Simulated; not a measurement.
# The (311) face of bcc K (18-atom slab): surface electronic structure, part 2 of 3

Wanted: the bands by layer, the work function or ionisation potential, and valence spectra of the (311) face of bcc K (18-atom slab).

DFT, LDA, plane-wave PAW, default files, scalar-relativistic.

So far, work function, upper face (eV): step 3 (relaxation) 2.38.

### 4. Layer-resolved bands, DOS and potential

This is the main run. States are solved along the surface zone's path and weighed by where they lie along the normal, since photoemission sees the top layers.

Contents of input.yaml:

```yaml
crystal:
  lattice:
    - [7.3892658634, 0.0, 0.0]
    - [-11.0838987951, 12.2537111725, 0.0]
    - [0.0, 0.0, 27.3908725911]
  atoms:
    - { symbol: K, position: [0.2263895413, 0.8175930275, 0.7174940027] }
    - { symbol: K, position: [0.6556698066, 0.4371132043, 0.6990126775] }
    - { symbol: K, position: [0.0814553909, 0.0543035938, 0.6733155808] }
    - { symbol: K, position: [0.5252924645, 0.6835283096, 0.6520003815] }
    - { symbol: K, position: [-0.0168305032, 0.3221129978, 0.6251626565] }
    - { symbol: K, position: [0.4689073657, 0.979271577, 0.5855437663] }
    - { symbol: K, position: [0.9318181817, 0.6212121211, 0.57189424] }
    - { symbol: K, position: [0.3863636365, 0.2575757576, 0.543136544] }
    - { symbol: K, position: [0.8409090912, 0.8939393941, 0.514378848] }
    - { symbol: K, position: [0.2954545452, 0.5303030301, 0.485621152] }
    - { symbol: K, position: [0.75, 0.1666666666, 0.456863456] }
    - { symbol: K, position: [0.2045454547, 0.8030303031, 0.42810576] }
    - { symbol: K, position: [0.6674562708, 0.4449708471, 0.4144562337] }
    - { symbol: K, position: [0.1531941396, 0.1021294263, 0.3748373435] }
    - { symbol: K, position: [0.6110711719, 0.7407141145, 0.3479996185] }
    - { symbol: K, position: [0.0549082456, 0.3699388303, 0.3266844192] }
    - { symbol: K, position: [0.4806938299, 0.9871292198, 0.3009873225] }
    - { symbol: K, position: [0.9099740951, 0.6066493967, 0.2825059973] }
kpoints:
  mp_grid: { grid: [8, 8, 1] }
scf:
  occupations: { method: fermi_dirac, width: 0.05 }
  n_extra_bands: 67
hamiltonian:
  xc: lda
  pseudopotentials: { kind: paw }
output:
  forces: true
  write_potential: true
  volumetric_format: []
  dos:
    projected:
      site_lists:
        layer_1: [0]
        layer_2: [1]
        layer_3: [2]
        middle: [7, 8, 9, 10]
        other_layers: [3, 4, 5, 6, 11, 12, 13, 14, 15, 16, 17]
    de: 0.05
    e_range: [-30, 12]
    method: { smearing: { sigma: 0.15, scheme: gaussian } }
  eigenstates:
    kpoints:
      - [0.5, 0.0, 0.0]
      - [0.45, 0.0, 0.0]
      - [0.4, 0.0, 0.0]
      - [0.35, 0.0, 0.0]
      - [0.3, 0.0, 0.0]
      - [0.25, 0.0, 0.0]
      # [... 26 more points ...]
      - [0.375, -0.375, 0.0]
      - [0.4375, -0.4375, 0.0]
    e_range: [-8.0, 4.0]
    unfold:
      supercell_matrix: [[1, 0, 0], [0, 1, 0], [0, 0, 1]]
      layers:
        axis: 3
        edges: [0.136472, 0.361419, 0.421086, 0.578914, 0.63858, 0.863526]
```

Started as:

```sh
$ dft run input.yaml --threads 4 --pin off --max-ram 14336MiB --backend cpu --events-out ev --progress --plain --runs-dir out
```

Numbers of over 12 decimals in the logs are rounded to 6 here.

The program printed:

```text
[...]
Crystal: 18 atoms, lattice volume = 2480.132 Å³
Basis set: ecut = 420 eV, 48515 PW (Γ)
Bands: 148, of which v1, the nominal top of the filled ones, is band 81 counted from 1 (80 counted from 0)
Symmetry: 4 space group operations
[...]
k-points: 21 of 64
[...]
SCF iter   1: F=—  HF=-26930.796527 eV  |F-HF|=—  |Δ(HF+E_count)|=         —  Δρ=2.32e-3  dr2=9.42e-2  ethr=1.77e-3  ⟨swp⟩=9.4  Hψ=18818  notcnv=0  defer=573
[...]
SCF iter   8: F=-26930.790181 eV  HF=-26930.790181 eV  |F-HF|=2.78e-8  |Δ(HF+E_count)|=   4.17e-8  Δρ=1.16e-6  dr2=4.03e-8  ethr=6.17e-11  ⟨swp⟩=26.9  Hψ=27006  notcnv=0
SCF 1 converged in 8 iterations: F = -26930.790181 eV  dr2 = 4.03e-8
[...]
SCF converged after 8 iterations
Free energy (F): -26930.790181 eV
[...]
Internal energy: -26930.656082 eV  (E = F + TS)
E sigma→0 (E₀):  -26930.723132 eV
Entropy (-TS):   -0.134099 eV (-7.450 meV/atom)
Fermi energy:    -0.208004 eV
[...]
--- Forces (eV/Å), atoms counted from 1 ---
  atom   1  K      0.00000000    -0.00454338     0.00911822
  atom   2  K      0.00000000    -0.00159709     0.00201264
  atom   3  K      0.00000000     0.00154251     0.00133303
  atom   4  K      0.00000000     0.00027415    -0.00058905
  atom   5  K      0.00000000    -0.00207497     0.00126850
  atom   6  K      0.00000000     0.00710022    -0.00604247
  atom   7  K      0.00000000     0.00952545    -0.08293911
  atom   8  K      0.00000000    -0.01930393     0.00309588
  atom   9  K      0.00000000    -0.01404191    -0.03487544
  atom  10  K      0.00000000     0.01404191     0.03487544
  atom  11  K      0.00000000     0.01930393    -0.00309588
  atom  12  K      0.00000000    -0.00952545     0.08293911
  atom  13  K      0.00000000    -0.00710022     0.00604247
  atom  14  K      0.00000000     0.00207497    -0.00126850
  atom  15  K      0.00000000    -0.00027415     0.00058905
  atom  16  K      0.00000000    -0.00154251    -0.00133303
  atom  17  K      0.00000000     0.00159709    -0.00201264
  atom  18  K      0.00000000     0.00454338    -0.00911822
  max |Σ_I F_I| component: 3.47e-18 eV/Å
--- Band table (eV; the first three rows and the last of 21) ---
  k-point 0: bands = [... 77 lower, -0.8410, -0.8237, -0.3007, -0.1562, -0.0901, 0.4993, 0.5336, 0.5517, ... 63 higher]
  k-point 1: bands = [... 77 lower, -0.9751, -0.5817, -0.3493, -0.2732, 0.1166, 0.3983, 0.4488, 0.5388, ... 63 higher]
  k-point 2: bands = [... 77 lower, -0.6882, -0.5538, -0.3198, -0.2031, 0.2388, 0.3275, 0.3920, 0.5508, ... 63 higher]
  k-point 20: bands = [... 77 lower, -0.8417, -0.5978, -0.5780, -0.4454, -0.2693, -0.1840, -0.1812, -0.1028, ... 63 higher]
```

Wall time 9.5 min (4 threads of Arm Neoverse V1, shared host); peak memory 12 GiB.

Numbers from this step:

- free energy: -26930.7902 eV
- energy at zero smearing: -26930.7231 eV
- smearing term TS: 0.1341 eV
- Fermi energy: -0.2080 eV
- share of occupied states in no projected shell: 0.0045 of the occupied states in the window
- DOS at the Fermi level: 16.03 states/eV/cell

A(k,E), total over k along the path and E. Zero: Fermi level.

Ten even steps from '_' (0.0 eV⁻¹) to '@' (27.3 eV⁻¹), each cell a mean:
```
##########%%##**######################%%####**####%%%%######
@@@@%%%%################@@@@%%%%%%####################%%@@@@
****####**++++******++++************************++++++******
++++==++********++******++++**++++**++++****++++**##**++==++
==========++************==============++++******##**++++++==
--------==----++++++++==--------============++++------------
----==++--::::......::--------::::--==--::::....::::::::----
::::::..::::::..........::::::::--::....::::......::--::::::
::::..........::........::::----::..............::::::::::::
..::................__......__..........____......__........
______......______......__________..........________________
____________________________________________________________
____________________________________________________________
____________________________________________________________
____________________________________________________________
____________________________________________________________
____________________________________________________________
____________________________________________________________
____________________________________________________________
____________________________________________________________
____________________________________________________________
____________________________________________________________
```
Columns: k along the path (Å⁻¹) from 0 to 2.04 (not evenly spaced); rows upwards: E (eV) from -7.7 to 3.7.

A(k,E), top over k along the path and E. Zero: Fermi level.

Ten even steps from '_' (0.00 eV⁻¹) to '@' (6.24 eV⁻¹), each cell a mean:
```
########%%%%%%##%%%%%%%%##%%%%%%%%%%%%%%%%%%##%%%%@@@@%%%%##
@@@@%%%%##############%%@@@@%%%%%%####################%%@@@@
**########****######********######################****##****
****++****######**######****##**********####****##%%##******
++++++++++**************++++++++++++++++**********++++++++++
--========----======++======--========++==--======--======--
------==--::::......::::----------------::::....::::::------
----::..::::::::::::....------::::::....::::::..::::--::::--
::::..........::::......::::::::::..........::::::::::::::::
............________......................____..______......
__________________....__________________..__________________
____________________________________________________________
____________________________________________________________
____________________________________________________________
____________________________________________________________
____________________________________________________________
____________________________________________________________
____________________________________________________________
____________________________________________________________
____________________________________________________________
____________________________________________________________
____________________________________________________________
```
Columns: k along the path (Å⁻¹) from 0 to 2.04 (not evenly spaced); rows upwards: E (eV) from -7.7 to 3.7.

A(k,E), middle over k along the path and E. Zero: Fermi level.

Ten even steps from '_' (0.0 eV⁻¹) to '@' (7.0 eV⁻¹), each cell a mean:
```
==++++**####**++++**####======++**########**++++++****++++==
@@@@%%##********##****##@@@@@@%%%%##**********########%%@@@@
**####**++++==++++++====********++++++++++++++++======******
======++**++**++++++++++====**++****++++++**++++++****++====
++==--====**%%####**##%%++==--++====++++**######%%%%++++++++
::----::====--**####**==::====--====--++++++****----==----::
====++**==::--::..::--====------::--++==----::::--::::::--==
::----..::--::......::..--::::::----::::--::......::------::
--....::....::::..::....----++==::::........::..::::::------
::--::..__......::..____::..____....______....::::......::::
____..::::..______....::____........::::::__________......__
____________........______________________..........________
____________________________________________________________
____________________________________________________________
____________________________________________________________
____________________________________________________________
____________________________________________________________
____________________________________________________________
____________________________________________________________
____________________________________________________________
____________________________________________________________
____________________________________________________________
```
Columns: k along the path (Å⁻¹) from 0 to 2.04 (not evenly spaced); rows upwards: E (eV) from -7.7 to 3.7.

Peaks of A(k,E) at the labelled points: for each region the eleven nearest the zero at most, each over 6 % of that point's highest, and the highest may be left out; weight and spread sum the levels within three half widths or 0.3 eV, so near peaks share levels. Peaks of the spectral function, the first 40 of 165 rows:

```csv
point,weight on,E (eV),A (1/eV),weight near the peak,rms spread of levels (eV)
"(½,0)",total,-1.32,10.05,2,0.029
"(½,0)",total,-0.8,16.64,4,0.061
"(½,0)",total,-0.38,14.27,4,0.099
"(½,0)",total,-0.26,9.942,4,0.099
"(½,0)",total,-0.14,8.857,5,0.196
"(½,0)",total,0.16,15.11,6,0.177
"(½,0)",total,0.3,15.94,6,0.117
"(½,0)",total,0.44,13.8,7,0.166
"(½,0)",total,0.66,8.99,4,0.15
"(½,0)",total,0.78,8.723,3,0.162
"(½,0)",total,1.14,18.47,8,0.12
"(½,0)",top,-0.94,2.49,0.781,0.062
"(½,0)",top,-0.84,2.786,0.781,0.062
"(½,0)",top,-0.38,3.849,1.146,0.098
"(½,0)",top,-0.26,2.911,1.146,0.098
"(½,0)",top,-0.14,2.513,1.23,0.145
"(½,0)",top,0.16,2.077,1.369,0.197
"(½,0)",top,0.32,4.412,1.318,0.1
"(½,0)",top,0.44,3.54,1.597,0.154
"(½,0)",top,0.66,2.484,1.089,0.151
"(½,0)",top,0.78,2.551,0.875,0.161
"(½,0)",top,1.14,5.426,2.043,0.116
"(½,0)",middle,-1.32,4.804,0.976,0.029
"(½,0)",middle,-0.8,6.479,1.213,0.044
"(½,0)",middle,-0.36,2.282,0.907,0.096
"(½,0)",middle,-0.26,2.753,0.907,0.096
"(½,0)",middle,-0.14,2.833,1.445,0.207
"(½,0)",middle,0.16,7.02,2.221,0.161
"(½,0)",middle,0.3,5.255,2.055,0.11
"(½,0)",middle,0.42,3.186,2.169,0.14
"(½,0)",middle,0.66,1.375,0.718,0.158
"(½,0)",middle,0.78,1.836,0.551,0.158
"(½,0)",middle,1.16,5.016,2.415,0.12
Γ,total,-1.06,13.01,3,0.072
Γ,total,-0.92,8.207,4,0.179
Γ,total,-0.62,12.92,3,0.139
Γ,total,-0.1,7.677,3,0.088
Γ,total,0.06,10.08,3,0.088
Γ,total,0.76,22.55,8,0.102
Γ,total,0.84,26.57,8,0.102
```

The DOS has structure finer than the step of the table below, so its rows give means over 1 eV, whole bins alone (the curve runs from -17.9 to 3.62 eV). Peaks (eV: height): total -15.6: 255; K 4s 0.0: 14.7; K 4p* 3.2: 46.8; K 3p -15.6: 255.

* holds the states left over by the projection beside any projected weight of its own. The DOS by E, zero at the Fermi level; means over each step; values in states/eV/cell:

```csv
E (eV),total,K 4s,K 4p*,K 3p
-17,0,0,0,0
-16,79.1,0.163,0,78.9
-15,28.9,0.0558,0,28.8
-14,0,0,0,0
-13,0,0,0,0
-12,0,0,0,0
-11,0,0,0,0
-10,0,0,0,0
-9,0,0,0,0
-8,0,0,0,0
-7,0,0,0,0
-6,0,0,0,0
-5,0,0,0,0
-4,0,0,0,0
-3,3.0e-4,3.0e-4,0,0
-2,2.92,2.88,0.0398,0
-1,8.82,8.57,0.252,0
0,14.5,12.8,1.73,0
1,23.9,6.94,17.0,0
2,33.3,1.64,31.7,0
3,43.5,0.799,42.7,0
```

Sums over each group's atoms; a table of it gives point samples, which can step over narrow peaks. Table of DOS of the group by E, zero at the Fermi level; 7 of 10 lines; values in states/eV:

```csv
E (eV),other layers: K 4s,middle: K 4s,layer 1: K 4s,layer 2: K 4s,layer 3: K 4s,layer 1: K 3p,layer 2: K 3p
-17,0,0,0,0,0,0,0
-16,0.0602,0.00827,0.00231,0.00279,0.00543,10.4,6.62
-15,3.6e-5,1.7e-5,0,1.6e-6,2.2e-6,0,0
-14,0,0,0,0,0,0,0
-13,0,0,0,0,0,0,0
-12,0,0,0,0,0,0,0
-11,0,0,0,0,0,0,0
-10,0,0,0,0,0,0,0
-9,0,0,0,0,0,0,0
-8,0,0,0,0,0,0,0
-7,0,0,0,0,0,0,0
-6,0,0,0,0,0,0,0
-5,0,0,0,0,0,0,0
-4,0,0,0,0,0,0,0
-3,0,0,0,0,0,0,0
-2,1.75,0.997,0.0632,0.0717,0.0983,0,0
-1,5.03,1.88,0.467,0.476,0.463,0,0
0,8.59,2.88,0.925,0.857,0.785,0,0
1,3.89,1.34,0.347,0.364,0.315,0,0
2,1.02,0.295,0.107,0.0973,0.0877,0,0
3,0.515,0.182,0.0483,0.0564,0.0582,0,0
```

[end of part 2 of 3]

[Logs are printed without paths, hosts, clocks, repeated set-up lines and the standing remarks that a program may print on its own settings, such as how far it seeks lower states.]

[Hosts, paths, dates, database ids (printed as entryN), source tags and the programs' standing remarks are cut or masked in the printed files.]

[Maps of the electrostatic potential energy from the program leave out the sawtooth potential of an applied field or a dipole correction, so their vacuum need not be flat; work functions include it.]
